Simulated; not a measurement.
**Where the muon stops in LuBrO**

Wanted: stable muon positions in LuBrO, their energies and their couplings to electrons and nuclei. The muon is a hydrogen atom in the runs.

Method: DFT, PBE, plane-wave PAW, PAW set soft_1, spin-polarised where the cell is neutral, scalar-relativistic.

## Step 1: The structure

The cell holds 25 atoms: 8 Lu, 8 Br, 8 O and 1 H. Its edges and angles: a = 7.529 Å, b = 7.529 Å, c = 9.906 Å, α = 67.7°, β = 67.7°, γ = 90.0°. It derives from LuBrO. Nearest the centre at fractional (-0.005, -0.008, 0.002): H25 at 0.00 Å, Br9 at 2.33 Å, Br16 at 2.34 Å, Br10 at 2.38 Å, Br14 at 2.42 Å, Lu1 at 3.56 Å, Lu8 at 3.60 Å, Lu3 at 3.61 Å. The cell carries charge +1.

## Step 2: Start at (-0.005, -0.008, 0.002), cell charge +1

The muon is put into a void, 2.33 Å from the nearest atom. The cell has one electron fewer, as for a bare positive muon.

Input file input.yaml:

```yaml
crystal:
  lattice:
    - [0.0, -7.5292, 0.0]
    - [-7.5292, 0.0, 0.0]
    - [-3.7646, -3.7646, -8.354]
  atoms:
    - { symbol: Lu, position: [0.81638, 0.56638, 0.36724] }
    - { symbol: Lu, position: [0.31638, 0.56638, 0.36724] }
    - { symbol: Lu, position: [0.81638, 0.06638, 0.36724] }
    - { symbol: Lu, position: [0.31638, 0.06638, 0.36724] }
    - { symbol: Lu, position: [0.43362, 0.68362, 0.63276] }
    - { symbol: Lu, position: [0.93362, 0.68362, 0.63276] }
    - { symbol: Lu, position: [0.43362, 0.18362, 0.63276] }
    - { symbol: Lu, position: [0.93362, 0.18362, 0.63276] }
    - { symbol: Br, position: [0.6641, 0.9141, 0.1718] }
    - { symbol: Br, position: [0.1641, 0.9141, 0.1718] }
    - { symbol: Br, position: [0.6641, 0.4141, 0.1718] }
    - { symbol: Br, position: [0.1641, 0.4141, 0.1718] }
    - { symbol: Br, position: [0.5859, 0.3359, 0.8282] }
    - { symbol: Br, position: [0.0859, 0.3359, 0.8282] }
    - { symbol: Br, position: [0.5859, 0.8359, 0.8282] }
    - { symbol: Br, position: [0.0859, 0.8359, 0.8282] }
    - { symbol: O, position: [0.5, 0.5, 0.5] }
    - { symbol: O, position: [0.0, 0.5, 0.5] }
    - { symbol: O, position: [0.5, 0.0, 0.5] }
    - { symbol: O, position: [0.0, 0.0, 0.5] }
    - { symbol: O, position: [0.75, 0.75, 0.5] }
    - { symbol: O, position: [0.25, 0.75, 0.5] }
    - { symbol: O, position: [0.75, 0.25, 0.5] }
    - { symbol: O, position: [0.25, 0.25, 0.5] }
    - { symbol: H, position: [-0.00518, -0.00784, 0.00239] }
total_charge: 1
kpoints:
  mp_grid: { grid: [2, 2, 2] }
scf:
  lower_state_search: "off"
  occupations: { method: fermi_dirac, width: 0.02 }
hamiltonian:
  xc: pbe
  pseudopotentials: { kind: paw, paw: { folder: soft_1 } }
output:
  forces: true
# [... lines on directions and stored grids left out ...]
relax:
  f_tol: 0.03
  max_steps: 35
```

Run with:

```
$ dft run input.yaml --threads 4 --pin off --max-ram 8192MiB --backend cpu --events-out ev --progress --plain --runs-dir out
```

Numbers of over 12 decimals in the logs are rounded to 6 here.

Log:

```text
Engine: dft, aarch64-unknown-linux-gnu
Pseudopotentials: kind: paw
Pseudopotential: Lu, paw, valence charge 25, recommended cutoff 420 eV (normal), soft_1/Lu.paw
Pseudopotential: Br, paw, valence charge 7, recommended cutoff 420 eV (normal), soft_1/Br.paw
Pseudopotential: O, paw, valence charge 6, recommended cutoff 420 eV (normal), soft_1/O.paw
Pseudopotential: H, paw, valence charge 1, recommended cutoff 420 eV (normal), soft_1/H.paw
Functional definition: PBE
  parameter kappa = 0.804
  parameter beta = 0.066725
  exchange = pbe_x(kappa = kappa, mu = beta*pi^2/3)
  correlation = pbe_c(beta = beta)
Crystal: 25 atoms, lattice volume = 473.579 Å³
Basis set: ecut = 420 eV, 9259 PW (Γ), exchange–correlation on 108×108×144 points (8 copies of the dense FFT grid, shifted against one another)
Bands: 183, of which v1, the nominal top of the filled ones, is band 152 counted from 1 (151 counted from 0)
Symmetry: 1 space group operations
Space group: P1 (ITA 1), of the structure as read, at distance tolerance 7.8e-5 Å
k-points: 8
Non-local potential: Lu, projectors of the file, l = 0: 3, l = 1: 2, l = 2: 2, l = 3: 3
Non-local potential: Br, projectors of the file, l = 0: 2, l = 1: 2, l = 2: 2
Non-local potential: O, projectors of the file, l = 0: 2, l = 1: 2, l = 2: 1
Non-local potential: H, projectors of the file, l = 0: 2, l = 1: 1
PAW form: soft (Blöchl's): semilocal exchange-correlation on the pseudo side does not see the compensation charge
PAW one-centre angular grid: Lu, 590 points (default); XC on 64 Gauss nodes
PAW one-centre angular grid: Br, 110 points (default); XC on 64 Gauss nodes
PAW one-centre angular grid: O, 110 points (default); XC on 64 Gauss nodes
PAW one-centre angular grid: H, 110 points (default); XC on 64 Gauss nodes
Initial density: superposition of atomic densities (chi_scale 0.1, normalization cell), built separately for each of the 2 bonded fragments (scf.initial_density.interfragment_charge_transfer: auto; true builds it for the cell as a whole; a typed value also counts as a typed key of the start: scf.initial_density.chi_scale says what that changes, if anything)
Initial wavefunctions: pseudopotential atomic-orbital guess
Functional: x = pbe(κ = 0.804, μ = 0.219515), c = pbe(β = 0.066725)
SCF iter   1: F=—  HF=-144774.793432 eV  |F-HF|=—  |Δ(HF+E_count)|=         —  Δρ=1.02e-1  dr2=1.61e2  ethr=3.10e-3  ⟨swp⟩=5.9  Hψ=6226  notcnv=0  defer=12
preconditioner: auto → Resta (q_TF=auto, 2.534 Å⁻¹)  ε∞=5.9  [insulator: Δε(μ)=1.134 eV  Ē_g=11.891 eV  σ=0.020 eV  W_gap=1.00  n_scr=122 (ndim 8)  ℏωp=26.4 eV  f_vac=0.050  D(μ)=0.00/eV (n_scr^D=0)  ε∞_Penn≈5.9]
[...]
SCF converged after 9 iterations
Free energy (F): -144742.030686 eV
Harris-Foulkes:  -144742.030686 eV  (|F-HF|=2.02e-8)
Internal energy: -144742.030686 eV  (E = F + TS)
E sigma→0 (E₀):  -144742.030686 eV
Fermi energy:    10.080935 eV
[...]
--- Forces (eV/Å), atoms counted from 1 ---
  atom   1  Lu    -0.00250417     0.00002278    -0.00162396
  atom   2  Lu     0.00037661    -0.00312167     0.00089746
  atom   3  Lu    -0.00206257    -0.00171974    -0.00125897
  atom   4  Lu    -0.00074134    -0.00290089    -0.00087718
  atom   5  Lu    -0.00351404    -0.00135550    -0.00305324
  atom   6  Lu    -0.00341281    -0.00261431    -0.00168180
  atom   7  Lu     0.00219182    -0.00237772    -0.00086450
  atom   8  Lu     0.00258169     0.00020972    -0.00042692
[...]
atom  22  O      0.00040134     0.00246237     0.00070282
  atom  23  O     -0.00033795    -0.00133332     0.00104940
  atom  24  O     -0.00114685     0.00033668     0.00106158
  atom  25  H      0.00352185     0.00703022     0.00018634
  max |Σ_I F_I| component: 8.22e-4 eV/Å
--- Band table (eV; the first three rows and the last of 8) ---
  k-point 0: bands = [... 148 lower, 7.8524, 8.1636, 8.1712, 8.2066, 11.9502, 12.4638, 12.7622, 13.0817, ... 27 higher]
  k-point 1: bands = [... 148 lower, 7.8571, 7.9090, 8.0091, 8.0320, 12.3903, 12.7028, 12.9224, 13.1278, ... 27 higher]
  k-point 2: bands = [... 148 lower, 7.8364, 7.9314, 8.0448, 8.0707, 12.1870, 13.2741, 13.4471, 13.4646, ... 27 higher]
  k-point 7: bands = [... 148 lower, 7.9308, 7.9622, 7.9658, 7.9918, 12.2771, 13.3636, 13.5007, 13.5123, ... 27 higher]
--- Relaxed structure (11 steps of the walk, 11 accepted, 0 SCFs on fresh bases) ---
  F+E_penalty+E_count = -144742.03068602 eV   max|allowed force component| = 7.063e-3 eV/Å
  atoms:
    - { symbol: Lu, position: [0.827704, 0.568237, 0.363018] }
    - { symbol: Lu, position: [0.317101, 0.567238, 0.367862] }
    - { symbol: Lu, position: [0.824039, 0.074078, 0.367852] }
    - { symbol: Lu, position: [0.312277, 0.074345, 0.372510] }
    - { symbol: Lu, position: [0.446820, 0.684606, 0.627700] }
    - { symbol: Lu, position: [0.934951, 0.684872, 0.632310] }
    - { symbol: Lu, position: [0.441814, 0.191853, 0.632360] }
    - { symbol: Lu, position: [0.931252, 0.190633, 0.637158] }
    - { symbol: Br, position: [0.698690, 0.911804, 0.151316] }
    - { symbol: Br, position: [0.185143, 0.925009, 0.169758] }
    - { symbol: Br, position: [0.663828, 0.406229, 0.169810] }
    - { symbol: Br, position: [0.165950, 0.421392, 0.171240] }
    - { symbol: Br, position: [0.592419, 0.337273, 0.828884] }
    - { symbol: Br, position: [0.094647, 0.354312, 0.830435] }
    - { symbol: Br, position: [0.576409, 0.833573, 0.830390] }
    - { symbol: Br, position: [0.063497, 0.849470, 0.848807] }
    - { symbol: O, position: [0.510233, 0.507393, 0.491977] }
    - { symbol: O, position: [0.00404018, 0.504026, 0.500089] }
    - { symbol: O, position: [0.503381, 0.0033374, 0.500191] }
    - { symbol: O, position: [-0.000686173, 0.00210946, 0.508194] }
    - { symbol: O, position: [0.759883, 0.756910, 0.491913] }
    - { symbol: O, position: [0.255727, 0.755666, 0.500155] }
    - { symbol: O, position: [0.754891, 0.254885, 0.500124] }
    - { symbol: O, position: [0.248771, 0.251706, 0.508225] }
    - { symbol: H, position: [-0.117961, -0.118797, 0.000113806] }
```

It took 3.4 min on 4 threads of Arm Neoverse V1, shared host; peak memory 2.1 GiB; 13 min of CPU time.

Relaxation path:

```tsv
step	energy less that of the first step (eV)	largest force component (eV/Å)
1	0.0000	0.7204
2	-0.3991	0.3892
3	-0.4333	0.3163
4	-0.5202	0.5822
5	-0.7048	0.7680
6	-0.8958	0.7762
7	-1.1572	0.5727
8	-1.3314	0.3454
9	-1.4236	0.1812
10	-1.4613	0.0458
11	-1.4649	0.0071
```

The atoms that moved most (Å):

```tsv
atom	dx	dy	dz	length
H25	0.844	0.858	0.019	1.203
Br9	0.094	-0.183	0.171	0.268
Br16	-0.180	0.091	-0.172	0.265
Br10	-0.074	-0.151	0.017	0.169
Br14	-0.147	-0.074	-0.019	0.166
Lu4	-0.080	0.011	-0.044	0.092
Lu5	0.012	-0.080	0.042	0.092
O20	-0.047	-0.026	-0.068	0.087
```

The relaxed structure:

```xyz
25
Lattice="0.0000 -7.5292 0.0000 -7.5292 0.0000 0.0000 -3.7646 -3.7646 -8.3540" Properties=species:S:1:pos:R:3 pbc="T T T"
Lu   -5.6450   -7.5986   -3.0327
Lu   -5.6557   -3.7724   -3.0731
Lu   -1.9426   -7.5892   -3.0730
Lu   -1.9621   -3.7536   -3.1119
Lu   -7.5176   -5.7272   -5.2438
Lu   -7.5369   -9.4198   -5.2823
Lu   -3.8251   -5.7071   -5.2827
Lu   -3.8340   -9.4102   -5.3228
Br   -7.4348   -5.8302   -1.2641
Br   -7.6036   -2.0330   -1.4182
Br   -3.6978   -5.6374   -1.4186
Br   -3.8174   -1.8941   -1.4305
Br   -5.6598   -7.5809   -6.9245
Br   -5.7939   -3.8389   -6.9375
Br   -9.4022   -7.4660   -6.9371
Br   -9.5913   -3.6735   -7.0909
O    -5.6724   -5.6937   -4.1100
O    -5.6775   -1.9131   -4.1777
O    -1.9081   -5.6731   -4.1786
O    -1.9290   -1.9080   -4.2454
O    -7.5508   -7.5732   -4.1094
O    -7.5724   -3.8083   -4.1783
O    -3.8018   -7.5665   -4.1780
O    -3.8084   -3.7863   -4.2457
H     0.8940    0.8877   -0.0010
```

Nearest to the muon at the end: Br 1.70 Å, Br 1.70 Å, Lu 3.33 Å, Lu 3.33 Å, Br 3.39 Å, Br 3.39 Å. The second moment of the nuclear dipoles gives a zero-field width Δ of 0.296 μs⁻¹.

## Step 3: Start at (-0.005, -0.008, 0.002), neutral cell

The muon is put into a void, 2.33 Å from the nearest atom. The cell keeps the electron, as for muonium.

Edit input.yaml of step 2 so:

```diff
@@ -30,4 +30,5 @@
     - { symbol: O, position: [0.25, 0.25, 0.5] }
-    - { symbol: H, position: [-0.00518, -0.00784, 0.00239] }
-total_charge: 1
+    - { symbol: H, position: [-0.00518, -0.00784, 0.00239], spin: 0.8 }
+magnetization:
+  spin_polarized: true
 kpoints:
```

Log:

```text
[...]
Crystal: 25 atoms, lattice volume = 473.579 Å³
Basis set: ecut = 420 eV, 9259 PW (Γ), exchange–correlation on 108×108×144 points (8 copies of the dense FFT grid, shifted against one another)
Bands: 184, of which v1, the nominal top of the filled ones, is band 153 counted from 1 (152 counted from 0)
Symmetry: 1 space group operations
[...]
k-points: 8
[...]
Starting moments: Σ|m| = 0.8 μB on 1 of 25 sites
[...]
SCF iter   1: F=—  HF=-144752.911596 eV  |F-HF|=—  |Δ(HF+E_count)|=         —  Δρ=4.39e-2 (↑4.39e-2 ↓4.26e-2)  dr2=1.05e2  dr2_m=7.45e-2  M=0.520 μB ∫|m|=0.638 μB  β_m=0.30  ethr=3.10e-3  ⟨swp⟩=6.3  Hψ=12915  notcnv=0  defer=3
[...]
spin=Collinear: Kerker preconditioning applied to the charge; magnetization (m = ρ↑ − ρ↓) channel mixes plain (no charge-response kernel on spin).
[...]
- { symbol: Lu, position: [0.932447, 0.183085, 0.633752] }
    - { symbol: Br, position: [0.653242, 0.913432, 0.173924] }
    - { symbol: Br, position: [0.171917, 0.913499, 0.173767] }
    - { symbol: Br, position: [0.665670, 0.415356, 0.169505] }
    - { symbol: Br, position: [0.164941, 0.415344, 0.169539] }
    - { symbol: Br, position: [0.584673, 0.334682, 0.830588] }
    - { symbol: Br, position: [0.086781, 0.344535, 0.826560] }
    - { symbol: Br, position: [0.584639, 0.835405, 0.830671] }
    - { symbol: Br, position: [0.087007, 0.826348, 0.826167] }
    - { symbol: O, position: [0.500597, 0.499232, 0.499975] }
    - { symbol: O, position: [-0.000812385, 0.499209, 0.500031] }
    - { symbol: O, position: [0.500530, 0.000530415, 0.500124] }
    - { symbol: O, position: [-0.000895786, 0.000498462, 0.500182] }
    - { symbol: O, position: [0.750803, 0.750845, 0.498176] }
    - { symbol: O, position: [0.249794, 0.749712, 0.500106] }
    - { symbol: O, position: [0.749897, 0.249971, 0.500062] }
    - { symbol: O, position: [0.248918, 0.248898, 0.501968] }
    - { symbol: H, position: [-0.00170755, -0.0041939, 0.000428365] }
[key lines of the parts left out:]
SCF converged after 8 iterations
Magnetization: 1.0000 μB (153.0000 up, 152.0000 down)
Free energy (F): -144730.663938 eV
Fermi energy:    11.020985 eV
```

Run time: 2.5 min. Hardware: 4 threads; peak memory 2.5 GiB; 10 min of CPU time.

The steps of the relaxation:

```tsv
step	energy less that of the first step (eV)	largest force component (eV/Å)
1	0.0000	0.2909
2	-0.0044	0.2891
3	-0.0451	0.0704
4	-0.0473	0.0041
```

The atoms that moved most (Å):

```tsv
atom	dx	dy	dz	length
Br16	0.080	-0.001	0.017	0.081
Br9	-0.003	0.074	-0.018	0.076
Br10	-0.003	-0.066	-0.016	0.068
Br14	-0.059	0.000	0.014	0.060
H25	-0.020	-0.019	0.016	0.032
Br15	-0.006	0.000	-0.021	0.021
Br13	0.000	0.000	-0.020	0.020
Br11	-0.001	-0.003	0.019	0.019
```

Final coordinates:

```
Lu Br O H
1.0
     0.00000   -7.52920    0.00000
    -7.52920    0.00000    0.00000
    -3.76460   -3.76460   -8.35400
Lu Br O H
8 8 8 1
Direct
  0.81674 0.56620 0.36634
  0.31618 0.56616 0.36737
  0.81667 0.06731 0.36648
  0.31611 0.06610 0.36749
  0.43353 0.68346 0.63272
  0.93348 0.68344 0.63277
  0.43365 0.18311 0.63370
  0.93245 0.18309 0.63375
  0.65324 0.91343 0.17392
  0.17192 0.91350 0.17377
  0.66567 0.41536 0.16951
  0.16494 0.41534 0.16954
  0.58467 0.33468 0.83059
  0.08678 0.34454 0.82656
  0.58464 0.83540 0.83067
  0.08701 0.82635 0.82617
  0.50060 0.49923 0.49997
  0.99919 0.49921 0.50003
  0.50053 0.00053 0.50012
  0.99910 0.00050 0.50018
  0.75080 0.75084 0.49818
  0.24979 0.74971 0.50011
  0.74990 0.24997 0.50006
  0.24892 0.24890 0.50197
  0.99829 0.99581 0.00043
```

Nearest to the muon at the end: Br 2.42 Å, Br 2.43 Å, Br 2.44 Å, Br 2.45 Å, Lu 3.58 Å, Lu 3.59 Å. The cell's moment is 1.00 μB; no contact coupling was obtained.

## Step 4: Start at (0.742, 0.991, -0.004), cell charge +1

The muon is put 1.47 Å from its nearest atom, a rough guess at a bonding site. The cell has one electron fewer, as for a bare positive muon.

Edit input.yaml of step 3 so:

```diff
@@ -30,5 +30,4 @@
     - { symbol: O, position: [0.25, 0.25, 0.5] }
-    - { symbol: H, position: [-0.00518, -0.00784, 0.00239], spin: 0.8 }
-magnetization:
-  spin_polarized: true
+    - { symbol: H, position: [0.74173, 0.99069, -0.00415] }
+total_charge: 1
 kpoints:
@@ -43,3 +42,2 @@
   forces: true
-# [... lines on directions and stored grids left out ...]
 relax:
```

Log:

```text
[...]
Crystal: 25 atoms, lattice volume = 473.579 Å³
Basis set: ecut = 420 eV, 9259 PW (Γ), exchange–correlation on 108×108×144 points (8 copies of the dense FFT grid, shifted against one another)
Bands: 183, of which v1, the nominal top of the filled ones, is band 152 counted from 1 (151 counted from 0)
Symmetry: 1 space group operations
[...]
k-points: 8
[...]
SCF iter   1: F=—  HF=-144775.671589 eV  |F-HF|=—  |Δ(HF+E_count)|=         —  Δρ=1.03e-1  dr2=1.56e2  ethr=3.10e-3  ⟨swp⟩=5.9  Hψ=6069  notcnv=0  defer=21
[...]
SCF iter  12: F=-144741.485235 eV  HF=-144741.485241 eV  |F-HF|=6.15e-6  |Δ(HF+E_count)|=   6.74e-6  Δρ=3.65e-5  dr2=5.71e-6  ethr=7.40e-9  ⟨swp⟩=6.0  Hψ=7026  notcnv=0
SCF 1 converged in 12 iterations: F = -144741.485235 eV  dr2 = 5.71e-6
[...]
- { symbol: Lu, position: [0.435206, 0.191918, 0.632200] }
    - { symbol: Lu, position: [0.940902, 0.190877, 0.637081] }
    - { symbol: Br, position: [0.660631, 0.910519, 0.150509] }
    - { symbol: Br, position: [0.155233, 0.925362, 0.169560] }
    - { symbol: Br, position: [0.675338, 0.405222, 0.169588] }
    - { symbol: Br, position: [0.171707, 0.421743, 0.170965] }
    - { symbol: Br, position: [0.584082, 0.353478, 0.830176] }
    - { symbol: Br, position: [0.087935, 0.337930, 0.828658] }
    - { symbol: Br, position: [0.598158, 0.848133, 0.848054] }
    - { symbol: Br, position: [0.103441, 0.834029, 0.830153] }
    - { symbol: O, position: [0.507199, 0.507572, 0.491743] }
    - { symbol: O, position: [0.00512384, 0.504256, 0.499988] }
    - { symbol: O, position: [0.506027, 0.00352429, 0.499784] }
    - { symbol: O, position: [0.00190152, 0.00233967, 0.508015] }
    - { symbol: O, position: [0.753589, 0.755984, 0.499762] }
    - { symbol: O, position: [0.257657, 0.757134, 0.491736] }
    - { symbol: O, position: [0.752431, 0.251848, 0.507990] }
    - { symbol: O, position: [0.254263, 0.255088, 0.500002] }
    - { symbol: H, position: [0.628932, 0.878782, -0.000315862] }
[key lines of the parts left out:]
SCF converged after 10 iterations
Free energy (F): -144742.030742 eV
Fermi energy:    10.081770 eV
```

Elapsed: 2.6 min, on 4 threads; peak memory 2 GiB; 10 min of CPU time.

Step by step:

```tsv
step	energy less that of the first step (eV)	largest force component (eV/Å)
1	0.0000	0.8321
2	-0.0894	0.6030
3	-0.2107	0.3894
4	-0.2425	0.1288
5	-0.2792	0.1733
6	-0.3360	0.1995
7	-0.4108	0.2268
8	-0.4945	0.2454
9	-0.5340	0.2517
10	-0.5160	0.4947
11	-0.5455	0.0204
```

Relaxation step 10 was tried and not accepted.

The atoms that moved most (Å):

```tsv
atom	dx	dy	dz	length
H25	0.828	0.835	-0.032	1.176
Br15	-0.167	-0.167	-0.166	0.289
Br9	0.107	0.106	0.178	0.233
Br13	-0.140	0.006	-0.017	0.141
Br16	0.007	-0.139	-0.016	0.141
Lu3	-0.082	-0.082	-0.042	0.124
Br10	-0.076	0.075	0.019	0.109
Br11	0.075	-0.076	0.018	0.109
```

The relaxed structure:

```cif
data_structure
_symmetry_space_group_name_H-M 'P 1'
_symmetry_Int_Tables_number 1
_cell_length_a 7.5292
_cell_length_b 7.5292
_cell_length_c 9.9062
_cell_angle_alpha 67.665
_cell_angle_beta 67.665
_cell_angle_gamma 90.000
_cell_volume 473.58
loop_
_atom_site_label
_atom_site_type_symbol
_atom_site_fract_x
_atom_site_fract_y
_atom_site_fract_z
_atom_site_occupancy
Lu1 Lu 0.82441 0.56738 0.36765 1
Lu2 Lu 0.31844 0.56838 0.36295 1
Lu3 Lu 0.82480 0.07479 0.37227 1
Lu4 Lu 0.31745 0.07438 0.36768 1
Lu5 Lu 0.43491 0.68486 0.62746 1
Lu6 Lu 0.94198 0.68516 0.63219 1
Lu7 Lu 0.43521 0.19192 0.63220 1
Lu8 Lu 0.94090 0.19088 0.63708 1
Br9 Br 0.66063 0.91052 0.15051 1
Br10 Br 0.15523 0.92536 0.16956 1
Br11 Br 0.67534 0.40522 0.16959 1
Br12 Br 0.17171 0.42174 0.17097 1
Br13 Br 0.58408 0.35348 0.83018 1
Br14 Br 0.08794 0.33793 0.82866 1
Br15 Br 0.59816 0.84813 0.84805 1
Br16 Br 0.10344 0.83403 0.83015 1
O17 O 0.50720 0.50757 0.49174 1
O18 O 0.00512 0.50426 0.49999 1
O19 O 0.50603 0.00352 0.49978 1
O20 O 0.00190 0.00234 0.50801 1
O21 O 0.75359 0.75598 0.49976 1
O22 O 0.25766 0.75713 0.49174 1
O23 O 0.75243 0.25185 0.50799 1
O24 O 0.25426 0.25509 0.50000 1
H25 H 0.62893 0.87878 0.99968 1
```

Nearest to the muon at the end: Br 1.70 Å, Br 1.70 Å, Lu 3.33 Å, Lu 3.33 Å, Br 3.40 Å, Br 3.40 Å. The second moment of the nuclear dipoles gives a zero-field width Δ of 0.296 μs⁻¹.

[end of part 1 of 2]

[Logs are printed without paths, hosts, clocks, repeated set-up lines and the standing remarks that a program may print on its own settings, such as how far it seeks lower states.]

[Hosts, paths, dates, database ids (printed as entryN), source tags and the programs' standing remarks are cut or masked in the printed files.]
